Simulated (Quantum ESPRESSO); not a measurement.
# K2MnF4: which magnetic order is lowest, part 3 of 3

Wanted: the moments of K2MnF4 and the energy of each order that was tried.

Quantum ESPRESSO 7.5; PBE with U = 4 eV on Mn d (ortho-atomic projectors); plane waves with GBRV 1.5 PBE potentials, no spin-orbit coupling.

So far, absolute magnetization (μB): step 2 (run 1 (ferro +)) 5.01.

**4. Run 3 (antiferro q=(0,0,1/2) +−)**

This order needs a doubled cell of 14 atoms.

pw.in reads:

```
&CONTROL
  calculation = 'scf'
  prefix = 'pwscf'
  outdir = './tmp'
  pseudo_dir = './pseudo'
  disk_io = 'nowf'
/
&SYSTEM
  ibrav = 0
  celldm(1) = 8
  nat = 14
  ntyp = 4
  ecutwfc = 40
  ecutrho = 280
  nbnd = 79
  occupations = 'smearing'
  smearing = 'fd'
  degauss = 0.00367493
  nspin = 2
  starting_magnetization(1) = 0
  starting_magnetization(2) = 0.3
  starting_magnetization(3) = -0.3
  starting_magnetization(4) = 0
/
&ELECTRONS
  conv_thr = 2.8d-08
  electron_maxstep = 150
  mixing_beta = 0.3
/
ATOMIC_SPECIES
K      39.0983 k_pbe_v1.4.uspp.F.UPF
Mn1    54.9380 mn_pbe_v1.5.uspp.F.UPF
Mn2    54.9380 mn_pbe_v1.5.uspp.F.UPF
F      18.9984 f_pbe_v1.4.uspp.F.UPF
CELL_PARAMETERS alat
  -0.4906821495476    0.4906821495476    1.5596415542284
   0.4906821495476   -0.4906821495476    1.5596415542284
   0.9813642990952    0.9813642990952   -3.1192831084568
ATOMIC_POSITIONS crystal
K       0.3545995600    0.3545995600    0.0000000000
K       0.3545995600    0.3545995600    0.5000000000
K       0.6454004400    0.6454004400    0.0000000000
K       0.6454004400    0.6454004400    0.5000000000
Mn1     0.0000000000    0.0000000000    0.0000000000
Mn2     0.0000000000    0.0000000000    0.5000000000
F       0.1597634600    0.1597634600    0.0000000000
F       0.1597634600    0.1597634600    0.5000000000
F       0.8402365400    0.8402365400    0.0000000000
F       0.8402365400    0.8402365400    0.5000000000
F       0.5000000000    0.0000000000    0.2500000000
F       0.5000000000    0.0000000000    0.7500000000
F       0.0000000000    0.5000000000    0.2500000000
F       0.0000000000    0.5000000000    0.7500000000
K_POINTS automatic
8 8 4 0 0 0
HUBBARD {ortho-atomic}
U Mn1-3d 4.0000
U Mn2-3d 4.0000
```

Launch:

```bash
$ OMP_NUM_THREADS=1 mpirun -n 4 pw.x -nk 4 -in pw.in > pw.out
```

Log:

```text
     [... lines left out ...]
Program PWSCF v.7.5 starts
     [... lines left out ...]
     number of atoms/cell      =           14
     [... lines left out ...]
     number of electrons       =       122.00
     number of Kohn-Sham states=           79
     kinetic-energy cutoff     =      40.0000  Ry
     charge density cutoff     =     280.0000  Ry
     scf convergence threshold =      2.8E-08
     [... lines left out ...]
      8 Sym. Ops., with inversion, found
     [... lines left out ...]
     number of k points=    55  Fermi-Dirac smearing, width (Ry)=  0.0037
     [... lines left out ...]
     iteration # 11     ecut=    40.00 Ry     beta= 0.30
     [... lines left out ...]
     Magnetic moment per site  (integrated on atomic sphere of radius R)
     atom   1 (R=0.251)  charge=  7.3153  magn=  0.0006
     atom   2 (R=0.251)  charge=  7.3153  magn= -0.0006
     atom   3 (R=0.251)  charge=  7.3153  magn=  0.0006
     atom   4 (R=0.251)  charge=  7.3153  magn= -0.0006
     atom   5 (R=0.202)  charge= 12.3067  magn=  4.1845
     atom   6 (R=0.202)  charge= 12.3067  magn= -4.1845
     atom   7 (R=0.202)  charge=  6.6321  magn=  0.0285
     atom   8 (R=0.202)  charge=  6.6321  magn= -0.0285
     atom   9 (R=0.202)  charge=  6.6321  magn=  0.0285
     atom  10 (R=0.202)  charge=  6.6321  magn= -0.0285
     atom  11 (R=0.202)  charge=  6.6769  magn= -0.0000
     atom  12 (R=0.202)  charge=  6.6769  magn= -0.0000
     atom  13 (R=0.202)  charge=  6.6769  magn= -0.0000
     atom  14 (R=0.202)  charge=  6.6769  magn= -0.0000
     [... lines left out ...]
     Tr[ns(  5)] (up, down, total) =   4.98505  0.23501  5.22006
     [... lines left out ...]
     Tr[ns(  6)] (up, down, total) =   0.23501  4.98505  5.22006
     [... lines left out ...]
     the Fermi energy is     6.1646 ev
!    total energy              =   -1040.65495793 Ry
     estimated scf accuracy    <       0.00000002 Ry
     smearing contrib. (-TS)   =      -0.00000000 Ry
     [... lines left out ...]
     total magnetization       =     0.00 Bohr mag/cell
     absolute magnetization    =     9.77 Bohr mag/cell
     convergence has been achieved in  11 iterations
```

Run time: 13 min. Hardware: 4 MPI ranks of Arm Neoverse V2, shared host; peak memory 2.5 GiB; 54 min of CPU time.

Spin moment in the atom's sphere by atom:

| atom | spin moment in the atom's sphere (μB) |
| --- | --- |
| K1 | 0.00 |
| K2 | 0.00 |
| K3 | 0.00 |
| K4 | 0.00 |
| Mn5 | 4.18 |
| Mn6 | -4.18 |
| F7 | 0.03 |
| F8 | -0.03 |
| F9 | 0.03 |
| F10 | -0.03 |
| F11 | 0.00 |
| F12 | 0.00 |
| F13 | 0.00 |
| F14 | 0.00 |

This step gave:

| Quantity | Value |
| --- | --- |
| smearing term TS | 3.98e-15 eV |
| magnetization | 0 μB |
| absolute magnetization | 9.775 μB |
| final state | antiferromagnetic |

**5. Run 4, typed as no spin polarisation**

pw.in reads:

```
&CONTROL
  calculation = 'scf'
  prefix = 'pwscf'
  outdir = './tmp'
  pseudo_dir = './pseudo'
  disk_io = 'nowf'
/
&SYSTEM
  ibrav = 0
  celldm(1) = 8
  nat = 7
  ntyp = 3
  ecutwfc = 40
  ecutrho = 280
  nbnd = 42
  occupations = 'smearing'
  smearing = 'fd'
  degauss = 0.00367493
/
&ELECTRONS
  conv_thr = 1.4d-08
  electron_maxstep = 150
  mixing_beta = 0.3
/
ATOMIC_SPECIES
K      39.0983 k_pbe_v1.4.uspp.F.UPF
Mn     54.9380 mn_pbe_v1.5.uspp.F.UPF
F      18.9984 f_pbe_v1.4.uspp.F.UPF
CELL_PARAMETERS alat
  -0.4906821495476    0.4906821495476    1.5596415542284
   0.4906821495476   -0.4906821495476    1.5596415542284
   0.4906821495476    0.4906821495476   -1.5596415542284
ATOMIC_POSITIONS crystal
K       0.3545995600    0.3545995600    0.0000000000
K       0.6454004400    0.6454004400    0.0000000000
Mn      0.0000000000    0.0000000000    0.0000000000
F       0.1597634600    0.1597634600    0.0000000000
F       0.8402365400    0.8402365400    0.0000000000
F       0.5000000000    0.0000000000    0.5000000000
F       0.0000000000    0.5000000000    0.5000000000
K_POINTS automatic
8 8 8 0 0 0
HUBBARD {ortho-atomic}
U Mn-3d 4.0000
```

Log:

```text
     [... lines left out ...]
Program PWSCF v.7.5 starts
     [... lines left out ...]
     number of atoms/cell      =            7
     [... lines left out ...]
     number of electrons       =        61.00
     number of Kohn-Sham states=           42
     kinetic-energy cutoff     =      40.0000  Ry
     charge density cutoff     =     280.0000  Ry
     scf convergence threshold =      1.4E-08
     [... lines left out ...]
     16 Sym. Ops., with inversion, found
     [... lines left out ...]
     number of k points=    59  Fermi-Dirac smearing, width (Ry)=  0.0037
     [... lines left out ...]
     iteration # 13     ecut=    40.00 Ry     beta= 0.30
     [... lines left out ...]
     Tr[ns(  3)] =   5.47216
     [... lines left out ...]
     the Fermi energy is     5.4244 ev
!    total energy              =    -520.00075032 Ry
     estimated scf accuracy    <          4.3E-09 Ry
     smearing contrib. (-TS)   =      -0.00209947 Ry
     [... lines left out ...]
     convergence has been achieved in  13 iterations
```

Run time: 97 s. Hardware: 4 MPI ranks; peak memory 0.7 GiB; 6.5 min of CPU time.

Read from the output:

```
smearing term TS : 0.02856 eV
final state      : non-magnetic (no spin polarisation)
```

**6. Ranking**

An order is kept where moments of 0.15 μB or more survive with the typed signs; meshes match where a doubled cell samples the same k points as the first cell.

Orders:

| start | final state | typed order kept | energy over the lowest (meV a seeded atom) | largest site moment (μB) | net moment (μB a cell of the first run) | mesh matched | CPU time (s) |
| --- | --- | --- | --- | --- | --- | --- | --- |
| ferro + | ferromagnetic | yes | 23.23 | 4.2 | 5 | yes | 754.5 |
| antiferro q=(0,1/2,0) +- | antiferromagnetic | yes | 11.15 | 4.192 | 0 | yes | 5391 |
| antiferro q=(0,0,1/2) +- | antiferromagnetic | yes | 0 | 4.185 | 0 | yes | 3216 |
| no spin polarisation | non-magnetic | - | 4445 | 0 | 0 | yes | 388 |

**7. A Heisenberg model**

E = −Σ J e·e over ordered pairs of unit vectors, so each pair counts twice. As many shells are taken as there are differences of energy, so the couplings are solved for and no residual tests the model; further shells are folded in, and shells whose pairs keep their relative signs in all orders cancel and are not probed. Couplings from the energies:

| pair | distance (Å) | neighbours an atom | J (meV) |
| --- | --- | --- | --- |
| Mn-Mn | 4.155 | 4 | -2.904 |
| Mn-Mn | 5.875 | 4 | -0.05813 |

**8. Occupations of the corrected shells in the lowest state**

Occupations of the Hubbard shells:

| block | type | shell | spin | electrons | occupation numbers |
| --- | --- | --- | --- | --- | --- |
| 5 | Mn1 | 3d | up | 4.985 | 0.994 0.995 0.999 0.999 0.999 |
| 5 | Mn1 | 3d | down | 0.235 | 0.025 0.026 0.026 0.079 0.080 |
| 6 | Mn2 | 3d | up | 0.235 | 0.025 0.026 0.026 0.079 0.080 |
| 6 | Mn2 | 3d | down | 4.985 | 0.994 0.995 0.999 0.999 0.999 |

**9. Results**

- lowest state found: antiferromagnetic (from antiferro q=(0,0,1/2) +-)
- largest site moment: 4.18 μB
- next state with moments: antiferromagnetic, 11.2 meV a seeded atom higher
- state without moments (under the same U): 4445 meV a seeded atom higher
- J of the weightiest shell (Mn-Mn, 4.16 Å; E = −Σ J e·e, ordered pairs): -2.90 meV

In words: Under a U the spinless run pays the Hubbard penalty of a partly filled shell, so its energy overstates what forming the moments gains. The largest moment changes by 0.36 % between the kept orders, as for well localised moments. Only these 4 starts were compared; other wavevectors, canted and longer-period orders were not.

[Logs and program files are shortened in this print: banners, set-up blocks, solver, clock and traceback lines can be left out without a mark of their own.]

[Logs are printed without paths, hosts, clocks, repeated set-up lines and the standing remarks that a program may print on its own settings, such as how far it seeks lower states.]

[Hosts, paths, dates, database ids (printed as entryN), source tags and the programs' standing remarks are cut or masked in the printed files.]

[Where a cell is said to come from a database of computed structures, the database is the Materials Project.]
